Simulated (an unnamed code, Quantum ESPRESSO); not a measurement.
# HoHg (Pm-3m): electron-phonon coupling

Aim: phonons of metallic HoHg (Pm-3m) and how strongly they couple to the electrons.

Main program and level: Quantum ESPRESSO 7.5; DFT PBEsol, scalar-relativistic, plane waves, PseudoDojo norm-conserving, 4f in core pseudopotentials.

Most raw output is cut from this account.

### 1. The structure

The structure is cubic, space group Pm-3m (No. 221). The conventional cell has a = 3.646 Å, b = 3.646 Å, c = 3.646 Å, α = 90.00°, β = 90.00°, γ = 90.00°. Ho has 8 Hg at 3.16 Å nearest. Nearest to Hg lie 8 Ho at 3.16 Å. Farther neighbours are not listed.

### 2. A first look

A cheap run with smearing and empty bands tells whether the crystal has a gap, which decides between fixed occupations and smearing later on.

probe.in

```
 &control
    calculation='scf',
    prefix='x',
    outdir='./tmp',
    pseudo_dir='./pseudo',
    tprnfor=.true.,
    tstress=.true.,
    verbosity='high',
 /
 &system
    ibrav=1,
    celldm(1)=6.88994145,
    nat=2,
    ntyp=2,
    ecutwfc=58.0,
    input_dft='pbesol',
    occupations='smearing',
    smearing='gaussian',
    degauss=0.01,
 /
 &electrons
    conv_thr=1.0d-07,
    mixing_beta=0.7,
    electron_maxstep=100,
 /
ATOMIC_SPECIES
 Ho    164.9303  Ho.upf
 Hg    200.5920  Hg.upf
ATOMIC_POSITIONS crystal
 Ho     0.500000000   0.500000000   0.500000000
 Hg     0.000000000   0.000000000   0.000000000
K_POINTS automatic
 6 6 6 0 0 0
```

The run is started by

```sh
$ OMP_NUM_THREADS=1 mpirun -n 4 pw.x -nk 4 -in probe.in > probe.out
```

Elapsed: 3.9 s, on 4 MPI ranks of Arm Neoverse V2, shared host; 14 s of CPU time.

Numbers from this step:

* volume per atom: 24.23 Å³
* pressure: -1.132 GPa
* gap on the k-mesh: 0 eV

No gap opens on this mesh, so smearing is kept; the start stands at -1.1 GPa.

### 3. Relaxation

Frequencies change by per cents with a per cent of volume, so the structure is first brought to rest at this level of theory.

relax.in

```
 &control
    calculation='vc-relax',
    prefix='x',
    outdir='./tmp',
    pseudo_dir='./pseudo',
    tprnfor=.true.,
    tstress=.true.,
    forc_conv_thr=2.0d-05,
    etot_conv_thr=1.0d-07,
    nstep=40,
 /
 &system
    ibrav=1,
    celldm(1)=6.88994145,
    nat=2,
    ntyp=2,
    ecutwfc=58.0,
    input_dft='pbesol',
    occupations='smearing',
    smearing='gaussian',
    degauss=0.02,
 /
 &electrons
    conv_thr=1.0d-11,
    mixing_beta=0.7,
    electron_maxstep=100,
 /
 &ions
 /
 &cell
    press_conv_thr=0.2,
 /
ATOMIC_SPECIES
 Ho    164.9303  Ho.upf
 Hg    200.5920  Hg.upf
ATOMIC_POSITIONS crystal
 Ho     0.500000000   0.500000000   0.500000000
 Hg     0.000000000   0.000000000   0.000000000
K_POINTS automatic
 8 8 8 0 0 0
```

The run is started by

```sh
$ OMP_NUM_THREADS=1 mpirun -n 4 pw.x -nk 4 -in relax.in > relax.out
```

Elapsed: 26 s, on 4 MPI ranks.

Relaxation path:

```
step  energy less that of the first step (eV)  largest force (eV/Å)  pressure (GPa)  volume (Å³)
   1                                   0.0000                0.0000           -0.98        48.47
   2                                  -0.0012                0.0000           -0.57        48.23
   3                                  -0.0018                0.0000            0.01        47.89
   4                                  -0.0018                0.0000            0.00        47.89
   5                                  -0.0005                0.0000           -0.05        47.89
```

```
conventional cell, symmetrised  before  after  change
                         a (Å)   3.646  3.631  -0.4 %
                         b (Å)   3.646  3.631  -0.4 %
                         c (Å)   3.646  3.631  -0.4 %
              volume (Å³/atom)   24.23  23.95  -1.2 %
```

Final coordinates:

```
Ho Hg
1.0
     3.63147    0.00000    0.00000
     0.00000    3.63147    0.00000
     0.00000    0.00000    3.63147
Ho Hg
1 1
Direct
  0.50000 0.50000 0.50000
  0.00000 0.00000 0.00000
```

The last row of the table of steps is pw.x's closing run on a basis chosen anew for the final cell, so its energy can jump.

Numbers from this step:

| Quantity | Value |
| --- | --- |
| volume per atom | 23.95 Å³ |
| pressure | -0.04900 GPa |

The volume changes by -1.2 % from the cell with which this run began.

### 4. Ground state

Perturbation theory inherits every error of the wavefunctions, so the threshold is set near the limit of the arithmetic. Smearing stays on, as the first look found no gap above 0.3 eV.

scf.in

```
 &control
    calculation='scf',
    prefix='x',
    outdir='./tmp',
    pseudo_dir='./pseudo',
    tprnfor=.true.,
    tstress=.true.,
 /
 &system
    ibrav=1,
    celldm(1)=6.86249202,
    nat=2,
    ntyp=2,
    ecutwfc=58.0,
    input_dft='pbesol',
    occupations='smearing',
    smearing='gaussian',
    degauss=0.02,
 /
 &electrons
    conv_thr=1.0d-12,
    mixing_beta=0.7,
    electron_maxstep=100,
 /
ATOMIC_SPECIES
 Ho    164.9303  Ho.upf
 Hg    200.5920  Hg.upf
ATOMIC_POSITIONS crystal
 Ho     0.500000000   0.500000000   0.500000000
 Hg     0.000000000   0.000000000   0.000000000
K_POINTS automatic
 8 8 8 0 0 0
```

The run is started by

```sh
$ OMP_NUM_THREADS=1 mpirun -n 4 pw.x -nk 4 -in scf.in > scf.out
```

It took 7 s on 4 MPI ranks.

The cell stands at -0.049 GPa, close enough for phonons.

### 5. Levels on a dense mesh

The coupling is a sum over pairs of states at the Fermi level and needs a much denser mesh than the density does.

scf_fit.in, as its differences from scf.in of step 4:

```diff
@@ -18,5 +18,6 @@
     degauss=0.02,
+    la2F=.true.,
  /
  &electrons
-    conv_thr=1.0d-12,
+    conv_thr=1.0d-10,
     mixing_beta=0.7,
@@ -31,2 +32,2 @@
 K_POINTS automatic
- 8 8 8 0 0 0
+ 16 16 16 0 0 0
```

The run is started by

```sh
$ OMP_NUM_THREADS=1 mpirun -n 4 pw.x -nk 4 -in scf_fit.in > scf_fit.out
```

Run time: 28 s. Hardware: 4 MPI ranks; 1.9 min of CPU time.

Numbers from this step:

```yaml
pressure: -0.06 GPa
```

### 6. Ground state

The run on the dense mesh left its levels for the electron-phonon sums; ph.x needs the ground state on the coarse mesh, so pw.x runs once more in the same folder.

scf.in is that of step 4.

The run is started by

```sh
$ OMP_NUM_THREADS=1 mpirun -n 4 pw.x -nk 4 -in scf.in > scf.out
```

It took 7.1 s on 4 MPI ranks.

Numbers from this step:

```yaml
pressure: -0.04900 GPa
```

### 7. Phonons on a q mesh

Linear response treats each wavevector in the unit cell, with no supercell; the 2×2×2 mesh fixes the range of the force constants to be had. The change of the potential is kept for the electron-phonon matrix elements.

ph.in

```
phonons
 &inputph
    prefix='x',
    outdir='./tmp',
    fildyn='x.dyn',
    tr2_ph=1.0d-18,
    alpha_mix(1)=0.4,
    nmix_ph=8,
    ldisp=.true.,
    nq1=2,
    nq2=2,
    nq3=2,
    electron_phonon='interpolated',
    fildvscf='dvscf',
    el_ph_sigma=0.005,
    el_ph_nsigma=10,
 /
```

The run is started by

```sh
$ OMP_NUM_THREADS=1 mpirun -n 4 ph.x -nk 4 -in ph.in > ph.out
```

Run time: 11 min. Hardware: 4 MPI ranks; 46 min of CPU time.

This step gave:

```
largest acoustic frequency at the zone centre before the sum rule  : -6.99 cm⁻¹
highest optical zone-centre mode (no LO-TO term)                   : 87.48 cm⁻¹
lowest optical zone-centre mode                                    : 87.48 cm⁻¹
lowest mode on the q mesh (acoustic ones at the zone centre apart) : 26.06 cm⁻¹
```

Frequencies (cm⁻¹) at each irreducible wavevector; negative means imaginary. Frequencies by wavevector:

```
 q (fractions)  star  mode 1  mode 2  mode 3  mode 4  mode 5  mode 6
         0 0 0     1   -6.99   -6.99   -6.99   87.48   87.48   87.48
      0 0 -0.5     3   59.49   59.49   67.48   74.97   74.97   111.5
   0 -0.5 -0.5     3   26.06   26.06   52.85   56.79   120.1   120.1
-0.5 -0.5 -0.5     1   60.92   60.92   60.92   103.5   103.5   103.5
```

Couplings of single modes at a Gaussian broadening of 0.02 Ry, as ph.x prints them; it sets λ to zero for modes under 20 cm⁻¹. Mode couplings:

```
 q (fractions)  mode  frequency (cm⁻¹)       λ  linewidth γ (GHz)
      0 0 -0.5     1             59.49  0.0303               1.26
      0 0 -0.5     2             59.49  0.0307               1.27
      0 0 -0.5     3             67.48  0.1883              10.03
      0 0 -0.5     4             74.97  0.0376               2.47
      0 0 -0.5     5             74.97  0.0376               2.47
      0 0 -0.5     6             111.5  0.0939              13.67
   0 -0.5 -0.5     1             26.06  0.5022               3.99
   0 -0.5 -0.5     2             26.06  0.5011               3.98
   0 -0.5 -0.5     3             52.85  0.0097               0.32
   0 -0.5 -0.5     4             56.79  0.0188               0.71
   0 -0.5 -0.5     5             120.1  0.0577               9.73
   0 -0.5 -0.5     6             120.1  0.0574               9.68
-0.5 -0.5 -0.5     1             60.92  0.2165                9.4
-0.5 -0.5 -0.5     2             60.92  0.2141                9.3
-0.5 -0.5 -0.5     3             60.92  0.2158               9.37
-0.5 -0.5 -0.5     4             103.5  0.0203               2.55
-0.5 -0.5 -0.5     5             103.5  0.0204               2.56
-0.5 -0.5 -0.5     6             103.5  0.0203               2.54
```

Optical modes; normalised displacements of the dynamical-matrix file. The modes at Γ (shares of kinetic energy by element, %):

```
mode  frequency (cm⁻¹)  symmetry  Ho %  Hg %
   1              87.5       T1u    55    45
   2              87.5       T1u    55    45
   3              87.5       T1u    55    45
```

Displacements in mode 2 (87.5 cm⁻¹), the largest set to 1:
```
Ho1  0.00  0.00  1.00
Hg2  0.00  0.00 -0.82
```

The acoustic modes at Γ come out as far as 7.0 cm⁻¹ from zero, where they should vanish, a small numerical error.

### 8. Force constants in real space

The dynamical matrices of the mesh are Fourier-transformed to force constants in real space.

q2r.in

```
 &input
    fildyn='x.dyn',
    zasr='crystal',
    flfrc='x.fc',
    la2F=.true.,
 /
```

The run is started by

```sh
$ q2r.x < q2r.in > q2r.out
```

It took 0.47 s on 1 thread.

### 9. Dispersion

From the force constants any wavevector is cheap; points of the mesh come back as solved, but for the sum rule and, in polar crystals, the LO-TO term at Γ; the rest is interpolation.

matdyn.in

```
 &input
    asr='crystal',
    flfrc='x.fc',
    flfrq='x.freq',
    flvec='x.modes',
    q_in_band_form=.true.,
    q_in_cryst_coord=.true.,
 /
8
  0.0000000   0.0000000   0.0000000  12  ! GAMMA
  0.0000000   0.5000000   0.0000000  12  ! X
  0.5000000   0.5000000   0.0000000  12  ! M
  0.0000000   0.0000000   0.0000000  12  ! GAMMA
  0.5000000   0.5000000   0.5000000  12  ! R
  0.0000000   0.5000000   0.0000000   1  ! X
  0.5000000   0.5000000   0.5000000  12  ! R
  0.5000000   0.5000000   0.0000000   1  ! M
```

The run is started by

```sh
$ matdyn.x -in matdyn.in > matdyn.out
```

It took 0.48 s on 1 thread.

Read from the output:

| Quantity | Value |
| --- | --- |
| lowest frequency on the path | 0 cm⁻¹ |
| mean frequency | 71 cm⁻¹ |
| Debye temperature (second moment) | 142 K |
| logarithmic mean frequency | 64.9 cm⁻¹ |

Matdyn.x, sum rule crystal. The phonon branches at the labelled points (cm⁻¹):

```
    point  branch 1  branch 2  branch 3  branch 4  branch 5  branch 6
        Γ         0         0         0        87        87        87
  halfway        38        38        52        84        84        98
        X        60        60        68        75        75       112
  halfway        41        45        58        65       105       116
        M        26        26        53        57       120       120
  halfway        28        45        60        77        93       107
        Γ         0         0         0        87        87        87
  halfway        43        43        49        97        99        99
        R        61        61        61       104       104       104
  halfway        36        43        60        87       101       115
        X        60        60        68        75        75       112
jump to R        61        61        61       104       104       104
  halfway        44        44        59        82       113       113
        M        26        26        53        57       120       120
```

Lowest modes at the softest wavevector of the mesh; phase exp(i q.(R + tau)). The modes at q = (0.500, 0.500, 0.000) (shares of kinetic energy by element, %):

```
mode  frequency (cm⁻¹)  Ho %  Hg %
   1              26.1    23    77
   2              26.1    23    77
   3              52.8   100     0
   4              56.8     0   100
   5             120.1    77    23
   6             120.1    77    23
```

Displacements in mode 2 (26.1 cm⁻¹), the largest set to 1, in the home cell:
```
Ho1 0.00 0.61 0.00
Hg2 1.00 0.00 0.00
```

Displacements in mode 3 (52.8 cm⁻¹), the largest set to 1, in the home cell:
```
Ho1  0.00  0.00 -1.00
Hg2  0.00  0.00  0.00
```

Force constants by pair (phonopy on the run's constants); pairs near half the supercell's span include their periodic images. Pair force constants, by row:

```
atom  neighbour  distance (Å)  third of the trace (eV/Å²)  along the pair's line (eV/Å²)
 Ho1     itself             0                       4.838                              –
 Ho1         Hg         3.145                     -0.3181                         -1.291
 Ho1         Ho         3.631                     -0.5331                         -2.073
 Ho1         Ho         5.136                     -0.1057                        -0.0243
 Ho1         Ho          6.29                     -0.3764                        -0.3764
 Hg2     itself             0                       2.748                              –
 Hg2         Ho         3.145                     -0.3181                         -1.291
 Hg2         Hg         3.631                     -0.0048                        -0.2113
 Hg2         Hg         5.136                     -0.0355                         -0.057
 Hg2         Hg          6.29                      -0.082                         -0.082
```

Harmonic mean-square displacement, third of the trace. Mean-square displacements:

```
T (K)  Ho1 U_eq (Å²)  Hg2 U_eq (Å²)
    0        0.00141        0.00171
  100        0.00373        0.00575
  300        0.01055        0.01673
  600        0.02099        0.03336
```

Mode patterns, pair constants, displacements and means over the zone were worked out by phonopy from the force constants of q2r.x.

All branches are real along the path.

### 10. Sums over the zone

Sums over the zone need many more wavevectors than were solved, so the interpolation is sampled on a dense mesh.

matdyn.in

```
 &input
    asr='crystal',
    flfrc='x.fc',
    dos=.true.,
    fldos='x.dos',
    nk1=12,
    nk2=12,
    nk3=12,
    deltaE=0.3,
    la2F=.true.,
 /
```

The run is started by

```sh
$ matdyn.x -in matdyn.in > matdyn.out
```

Run time: 8.6 s. Hardware: 1 thread.

Numbers from this step:

```
share of modes beyond 3i cm⁻¹ on the dense interpolated mesh : 0
electron-phonon coupling constant                            : 0.6139
logarithmic mean frequency weighted by the coupling          : 71.02 K
zero-point energy per atom                                   : 13.2 meV
heat capacity at 300 K                                       : 24.67 J/(mol atoms K)
vibrational entropy at 300 K                                 : 54.18 J/(mol atoms K)
```

The phonon density of states has structure finer than the step of the table below, so its rows give means over 2.5 cm⁻¹, whole bins alone (the curve runs from 0 to 120 cm⁻¹). Peaks (cm⁻¹: height): total 36.00: 0.111, 43.20: 0.105, 57.60: 0.173, 81.00: 0.0865, 114.00: 0.111; Hg 36.00: 0.0803, 43.20: 0.0820, 58.20: 0.161; Ho 36.00: 0.0309, 55.20: 0.0223, 81.00: 0.0681, 114.00: 0.0922.

Tetrahedra. Table of phonon density of states by wavenumber; means over each step; values in 1/cm⁻¹/cell:

```
wavenumber (cm⁻¹)    total       Hg       Ho
              2.5   2.9e-5   1.5e-5   1.5e-5
              5.0   1.1e-4   6.3e-5   5.2e-5
              7.5   2.6e-4   1.5e-4   1.1e-4
             10.0   4.6e-4   2.6e-4   2.0e-4
             12.5   1.0e-3   5.7e-4   4.3e-4
             15.0  0.00238  0.00137  0.00102
             17.5  0.00330  0.00191  0.00138
             20.0  0.00444  0.00262  0.00181
             22.5  0.00678  0.00410  0.00268
             25.0   0.0102  0.00636  0.00387
             27.5   0.0184   0.0124  0.00602
             30.0   0.0496   0.0354   0.0142
             32.5   0.0668   0.0481   0.0187
             35.0   0.0872   0.0631   0.0241
             37.5   0.0946   0.0687   0.0260
             40.0   0.0816   0.0607   0.0210
             42.5   0.0907   0.0696   0.0211
             45.0   0.0906   0.0702   0.0204
             47.5   0.0778   0.0602   0.0176
             50.0   0.0633   0.0502   0.0131
             52.5   0.0680   0.0565   0.0116
             55.0    0.110   0.0909   0.0192
             57.5    0.158    0.145   0.0130
             60.0    0.105   0.0962  0.00924
             62.5   0.0265   0.0183  0.00819
             65.0   0.0134  0.00384  0.00957
             67.5   0.0146  0.00248   0.0121
             70.0   0.0184  0.00301   0.0154
             72.5   0.0241  0.00389   0.0202
             75.0   0.0366  0.00553   0.0311
             77.5   0.0434  0.00780   0.0356
             80.0   0.0603   0.0125   0.0477
             82.5   0.0732   0.0164   0.0567
             85.0   0.0630   0.0149   0.0481
             87.5   0.0597   0.0140   0.0457
             90.0   0.0467  0.00970   0.0370
             92.5   0.0439  0.00916   0.0348
             95.0   0.0439  0.00919   0.0347
             97.5   0.0433  0.00939   0.0340
            100.0   0.0462   0.0106   0.0356
            102.5   0.0539   0.0124   0.0416
            105.0   0.0724   0.0145   0.0580
            107.5   0.0798   0.0149   0.0649
            110.0   0.0881   0.0156   0.0725
            112.5    0.103   0.0172   0.0860
            115.0   0.0947   0.0170   0.0777
            117.5   0.0495   0.0104   0.0391
```

Harmonic thermodynamic functions per atom, summed over the density of states scaled to three modes an atom; melting is ignored. Thermodynamic functions:

```
T (K)  F_vib (meV/atom)  S (J/mol-atom/K)  C_V (J/mol-atom/K)
    0              13.2                 0                   0
   50             10.55             13.62               17.62
  100             -0.47             27.84               22.64
  200             -38.7             44.23               24.33
  300            -90.03             54.18               24.67
  400              -150             61.29               24.79
  500            -216.5             66.83               24.84
  600            -288.2             71.36               24.87
  700            -364.2              75.2               24.89
  800            -443.9             78.52                24.9
  900            -526.9             81.46               24.91
 1000            -612.7             84.08               24.92
```

λ by broadening:

```
broadening (Ry)  lambda  N(E_F) (states/spin/Ry/cell)  ω_log (K)
          0.005   1.123                         12.82      63.32
           0.01  0.7384                         13.89      65.31
          0.015  0.6522                         14.17      69.08
           0.02  0.6139                         13.63      71.02
          0.025  0.5836                         12.87      72.08
           0.03  0.5594                         12.15      72.87
          0.035  0.5422                         11.55      73.55
           0.04  0.5322                         11.08      74.13
          0.045  0.5289                         10.72      74.62
           0.05  0.5309                         10.46         75
```

The alpha^2 F has structure finer than the step of the table below, so its rows give means over 0.5 meV, whole bins alone (the curve runs from 0.019 to 14.9 meV). Peaks (meV: height): 4.48: 0.526, 5.38: 0.377, 7.31: 0.455, 14.12: 0.390.

Gaussian broadening 0.02 Ry. The alpha^2 F by phonon energy; means over each step:

```
phonon energy (meV)  alpha^2 F
                0.5     8.7e-6
                1.0     1.6e-4
                1.5     9.3e-4
                2.0    0.00332
                2.5    0.00727
                3.0     0.0198
                3.5      0.120
                4.0      0.299
                4.5      0.413
                5.0      0.316
                5.5      0.306
                6.0      0.208
                6.5      0.177
                7.0      0.302
                7.5      0.251
                8.0     0.0233
                8.5     0.0160
                9.0     0.0289
                9.5     0.0526
               10.0     0.0851
               10.5     0.0920
               11.0     0.0916
               11.5     0.0965
               12.0      0.105
               12.5      0.134
               13.0      0.199
               13.5      0.259
               14.0      0.362
               14.5      0.196
```

At 300 K the heat capacity has reached 99 % of the Dulong-Petit value.

(Continued in part 2 of 2.)

[Host names and launcher messages were left out of these logs when they were recorded.]

[Logs are printed without paths, hosts, clocks, repeated set-up lines and the standing remarks that a program may print on its own settings, such as how far it seeks lower states.]

[Hosts, paths, dates, database ids (printed as entryN), source tags and the programs' standing remarks are cut or masked in the printed files.]
